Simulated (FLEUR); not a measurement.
# Does Sr2CrO4 carry moments in FLEUR?, part 2 of 2

Wanted: the moments of Sr2CrO4 and the energy gained by spin polarisation.

FLEUR MaX-R8.1; PBE with U = 3.5 eV on Cr d; all-electron FLAPW, Dirac cores, scalar-relativistic bands.

So far. Step 2 (Order 1, typed as ferro +): After 42 cycles the largest moment stands at 2.11 μB.

**3. Start 2: no spin polarisation**

A spinless run shows what the cell costs with no moments; under a U that can hold a penalty on part-filled orbitals beside the lost exchange.

The input, inp.xml:

```
<?xml version="1.0" encoding="UTF-8" standalone="no"?>
<fleurInput fleurInputVersion="0.39">
   <comment>
      Sr2CrO4
   </comment>
   <calculationSetup>
      <cutoffs Kmax="4.4" Gmax="13.2" GmaxXC="13.2" numbands="0"/>
      <scfLoop itmax="120" minDistance="0.0001" maxIterBroyd="15" imix="Anderson" alpha="0.05" precondParam="0.0" spinf="2.0" sdNocoIR="T"/>
      <coreElectrons ctail="T" frcor="F" kcrel="0" coretail_lmax="0"/>
      <xcFunctional name="pbe" relativisticCorrections="F"/>
      <magnetism jspins="1"/>
      <soc l_soc="F" theta="0.0" phi="0.0" spav="F"/>
      <expertModes spex="0" secvar="F"/>
      <geometryOptimization l_f="F" forcealpha="1.0" forcemix="BFGS" epsdisp="0.00001" epsforce="0.00001"/>
      <ldaU l_linMix="F" mixParam="0.05" spinf="1.0"/>
   </calculationSetup>
   <cell>
      <bzIntegration valenceElectrons="58.0" mode="hist" fermiSmearingEnergy="0.00183747">
         <kPointListSelection listName="default-1"/>
         <xi:include xmlns:xi="http://www.w3.org/2001/XInclude" href="kpts.xml"> </xi:include>
      </bzIntegration>
      <xi:include xmlns:xi="http://www.w3.org/2001/XInclude" href="sym.xml"> </xi:include>
      <bulkLattice scale="1.0">
         <bravaisMatrix>
            <row-1>   -3.5643106628792762     3.5643106628792762    11.9358646016440879</row-1>
            <row-2>    3.5643106628792762    -3.5643106628792762    11.9358646016440879</row-2>
            <row-3>    3.5643106628792762     3.5643106628792762   -11.9358646016440879</row-3>
         </bravaisMatrix>
      </bulkLattice>
   </cell>
   <atomSpecies>
      <species name="Strontium (Sr)" element="Sr" atomicNumber="38">
         <mtSphere radius="2.8" gridPoints="925" logIncrement="0.014"/>
         <atomicCutoffs lmax="10" lnonsphr="8"/>
         <electronConfig flipSpins="F">
            <coreConfig>(1s1/2) (2s1/2) (2p1/2) (2p3/2) (3s1/2) (3p1/2) (3p3/2) (3d3/2) (3d5/2)</coreConfig>
            <valenceConfig>(4s1/2) (4p1/2) (4p3/2) (5s1/2)</valenceConfig>
         </electronConfig>
         <energyParameters s="5" p="5" d="4" f="4"/>
         <lo type="SCLO" l="0" n="4" eDeriv="0"/>
         <lo type="SCLO" l="1" n="4" eDeriv="0"/>
      </species>
      <species name="Chromium (Cr)" element="Cr" atomicNumber="24">
         <mtSphere radius="2.22" gridPoints="735" logIncrement="0.016"/>
         <atomicCutoffs lmax="8" lnonsphr="6"/>
         <electronConfig flipSpins="F">
            <coreConfig>(1s1/2) (2s1/2) (2p1/2) (2p3/2)</coreConfig>
            <valenceConfig>(3s1/2) (3p1/2) (3p3/2) (4s1/2) (3d3/2) (3d5/2)</valenceConfig>
            <stateOccupation state="(4s1/2)" spinUp="0.500000" spinDown="0.500000"/>
            <stateOccupation state="(3d3/2)" spinUp="1.000000" spinDown="1.000000"/>
            <stateOccupation state="(3d5/2)" spinUp="1.500000" spinDown="1.500000"/>
         </electronConfig>
         <energyParameters s="4" p="4" d="3" f="4"/>
         <ldaU l="2" U="3.5" J="0.0" l_amf="F"/>
         <lo type="SCLO" l="0" n="3" eDeriv="0"/>
         <lo type="SCLO" l="1" n="3" eDeriv="0"/>
      </species>
      <species name="Oxygen (O)" element="O" atomicNumber="8">
         <mtSphere radius="1.25" gridPoints="415" logIncrement="0.025"/>
         <atomicCutoffs lmax="6" lnonsphr="4"/>
         <electronConfig flipSpins="F">
            <coreConfig>(1s1/2)</coreConfig>
            <valenceConfig>(2s1/2) (2p1/2) (2p3/2)</valenceConfig>
            <stateOccupation state="(2p1/2)" spinUp="0.666667" spinDown="0.666667"/>
            <stateOccupation state="(2p3/2)" spinUp="1.333333" spinDown="1.333333"/>
         </electronConfig>
         <energyParameters s="2" p="2" d="3" f="4"/>
      </species>
   </atomSpecies>
   <atomGroups>
      <atomGroup species="Strontium (Sr)">
         <relPos label="                   1">-.3537197800 -.3537197800 .0000000000</relPos>
         <relPos label="                   2">.3537197800 .3537197800 .0000000000</relPos>
         <force calculate="T" relaxXYZ="TTT"/>
      </atomGroup>
      <atomGroup species="Chromium (Cr)">
         <relPos label="                   3">.0000000000 .0000000000 .0000000000</relPos>
         <force calculate="T" relaxXYZ="TTT"/>
      </atomGroup>
      <atomGroup species="Oxygen (O)">
         <relPos label="                   4">-.1563156800 -.1563156800 .0000000000</relPos>
         <relPos label="                   5">.1563156800 .1563156800 .0000000000</relPos>
         <force calculate="T" relaxXYZ="TTT"/>
      </atomGroup>
      <atomGroup species="Oxygen (O)">
         <relPos label="                   6">1.000/2.000 .0000000000 1.000/2.000</relPos>
         <relPos label="                   7">.0000000000 1.000/2.000 1.000/2.000</relPos>
         <force calculate="T" relaxXYZ="TTT"/>
      </atomGroup>
   </atomGroups>
   <output dos="F" band="F" slice="F">
      <bandDOS minEnergy="-.5*Htr" maxEnergy="0.5*Htr" sigma="0.015" storeEVData="T"/>
      <plotting iplot="0" polar="F">
         <plot TwoD="T" vec1="  1.0  0.0  0.0" vec2="  0.0  1.0  0.0" vec3="  0.0  0.0  1.0" zero="  0.0  0.0  0.0" file="plot"/>
      </plotting>
      <moessbauerParams electricFieldGradient="F" isomerShift="F" coreHyperfine="F" valenceHyperfine="F"/>
   </output>
</fleurInput>
```

The input, crystal.txt:

```
Sr2CrO4
&input film=F cartesian=F /
-1.88615197540  1.88615197540  6.31618753970
1.88615197540  -1.88615197540  6.31618753970
1.88615197540  1.88615197540  -6.31618753970
1.8897261246
1.0 1.0 1.0

7
38 0.64628022000  0.64628022000  0.00000000000
38 0.35371978000  0.35371978000  0.00000000000
24 0.00000000000  0.00000000000  0.00000000000
8 0.84368432000  0.84368432000  0.00000000000
8 0.15631568000  0.15631568000  0.00000000000
8 0.50000000000  0.00000000000  0.50000000000
8 0.00000000000  0.50000000000  0.50000000000

&kpt div1=8 div2=8 div3=8 gamma=T /
```

Command:

```
$ OMP_NUM_THREADS=1 inpgen -f crystal.txt > inpgen.log  # inp.xml is then edited as shown
$ OMP_NUM_THREADS=1 mpirun -n 4 fleur_MPI > fleur.log
```

What it wrote:

```text
[banner, memory and clock lines left out]
Welcome to FLEUR        (www.flapw.de)
      MaX-Release 8.1          (www.max-centre.eu)

 ========== k-point set info ==========
 Selected k-point list: default-1
 k-point list type: mesh
 0 x 0 x 0
 Number of k points: 60

 ------------Calculation Setup---------------------------
 Number of PE/node        :            4
 Number of OMP-threads    :            1
 k-points in parallel     :            4
 pe's per k-point         :            1
 No of k-point loops      :           15
 Eigenvalue solver        :       lapack
 Number of basis functions:          929
 Approximate size of matrices (H+S) per k-point:         0.013 GB
 no density matrix found ... skipping LDA+U
 Reset of history
 Iteration:     1   Distance:      33.58662460 me/bohr^3
 Iteration:     2   Distance:      29.12297366 me/bohr^3
 Iteration:     3   Distance:      24.03353240 me/bohr^3
 Iteration:     4   Distance:      11.75819151 me/bohr^3
 Iteration:     5   Distance:      12.99199897 me/bohr^3
 Iteration:     6   Distance:      10.94311367 me/bohr^3
 Iteration:     7   Distance:       4.44411508 me/bohr^3
 Iteration:     8   Distance:       2.04773699 me/bohr^3
 Iteration:     9   Distance:       5.34317267 me/bohr^3
 Iteration:    10   Distance:       2.74226156 me/bohr^3
 Iteration:    11   Distance:       4.27571089 me/bohr^3
 Iteration:    12   Distance:       0.35151910 me/bohr^3
 Iteration:    13   Distance:       0.16381338 me/bohr^3
 Iteration:    14   Distance:       0.07000919 me/bohr^3
 Iteration:    15   Distance:       0.09440397 me/bohr^3
 Iteration:    16   Distance:       0.03757679 me/bohr^3
 Iteration:    17   Distance:       0.02812497 me/bohr^3
 Iteration:    18   Distance:       0.01849809 me/bohr^3
 Iteration:    19   Distance:       0.01572517 me/bohr^3
 Iteration:    20   Distance:       0.00700307 me/bohr^3
 Iteration:    21   Distance:       0.00712374 me/bohr^3
 Iteration:    22   Distance:       0.00923684 me/bohr^3
 Iteration:    23   Distance:       0.00166540 me/bohr^3
 Iteration:    24   Distance:       0.00215972 me/bohr^3
 Iteration:    25   Distance:       0.00037445 me/bohr^3
 Iteration:    26   Distance:       0.00005108 me/bohr^3

 ********************************************************************
 Run finished successfully
 Stop message:
   all done
 ********************************************************************

--- out.xml (last complete iteration) ---
<iteration numberForCurrentRun="   26" overallNumber="   26">
         [... left out ...]
         <bandgap value="0.0106741722" units="eV"/>
         <sumValenceSingleParticleEnergies value="0.2050191473" units="Htr"/>
         <FermiEnergy value="0.6244970748" units="Htr"/>
         <valenceDensity>
            <mtCharges spin="1">
               <mtCharge atomType="1" total="8.3890394" s="2.0674850" p="5.8994074" d="0.3388101" f="0.0603872"/>
               <mtCharge atomType="2" total="12.5067215" s="2.2597635" p="6.3678796" d="3.7136127" f="0.1230987"/>
               <mtCharge atomType="3" total="3.8651094" s="1.2212121" p="2.6422245" d="0.0014657" f="0.0001707"/>
               <mtCharge atomType="4" total="3.9097871" s="1.2237679" p="2.6818721" d="0.0036282" f="0.0004334"/>
            </mtCharges>
            <spinDependentCharge spin="1" total="58.0000000" interstitial="13.1654066" mtSpheres="44.8345934"/>
            <totalCharge value="58.0000000000"/>
         </valenceDensity>
         [... left out ...]
         <totalEnergy value="    -7711.6991413850" units="Htr">
            <sumOfEigenvalues value="    -4452.9879439815">
               <coreElectrons value="-4453.1929631288"/>
               <valenceElectrons value="0.2050191473"/>
            </sumOfEigenvalues>
            <densityCoulombPotentialIntegral value="-11985.2705559161"/>
            <densityEffectivePotentialIntegral value="-12366.8015986924"/>
            <chargeDenXCDenIntegral value="-293.5583346708"/>
            <FockExchangeEnergyValence value="0.0000000000"/>
            <FockExchangeEnergyCore value="0.0000000000"/>
         [... left out ...]
            <dftUCorrection value="-0.0912994636"/>
            <tkbTimesEntropy value="0.0015245719"/>
            <freeEnergy value="-7711.7006659569"/>
            <extrapolationTo0K value="-7711.6999036709"/>
         </totalEnergy>
         [... left out ...]
         <ldaUDensityMatrixConvergence>
            <distance spin="1" distance="0.000006"/>
         </ldaUDensityMatrixConvergence>
         <densityConvergence units="me/bohr^3">
            <chargeDensity spin="1" distance="0.0000510848"/>
         </densityConvergence>
      </iteration>
```

Wall time 3.2 min (4 MPI ranks of Arm Neoverse V2, shared host); peak memory 0.39 GiB; 13 min of CPU time.

Read from the output:

* free energy: -209846.0654 eV
* program's band gap on this mesh (in a metal only a level spacing): 0.01067 eV
* final state: non-magnetic (no spin polarisation)

It lies 1346 meV a seeded atom over the first start.

**4. Energies of the orders**

Free energies are divided by the number of seeded atoms.

Orders:

| start | final state | typed order kept | energy over the lowest (meV a seeded atom) | largest sphere moment (μB) | net moment (μB a primitive cell) | mesh matched | CPU time (s) |
| --- | --- | --- | --- | --- | --- | --- | --- |
| ferro + | ferromagnetic, with opposed induced moments | yes | 0 | 2.107 | 2 | yes | 2366 |
| no spin polarisation | non-magnetic | - | 1346 | 0 | 0 | yes | 755.8 |

**5. Outcome**

| Quantity | Value |
| --- | --- |
| lower run | with moments |
| largest site spin moment | 2.11 μB |
| spinless run over the lowest (under a U no clean measure of the moments) | 1346 meV a seeded atom |

What this shows: The crystal holds moments, up to 2.11 μB, and the spinless run lies 1346 meV a seeded atom higher. Under a U a spinless run can be left with part-filled orbitals, which the U penalises, or fall into a low-spin state, so its energy is no clean measure of what the moments gain. No antiferromagnetic order was tried, so the session says nothing on how the moments order.

[Logs and program files are shortened in this print: banners, set-up blocks, solver, clock and traceback lines can be left out without a mark of their own.]

[Logs are printed without paths, hosts, clocks, repeated set-up lines and the standing remarks that a program may print on its own settings, such as how far it seeks lower states.]

[Hosts, paths, dates, database ids (printed as entryN), source tags and the programs' standing remarks are cut or masked in the printed files.]

[Where a cell is said to come from a database of computed structures, the database is the Materials Project.]
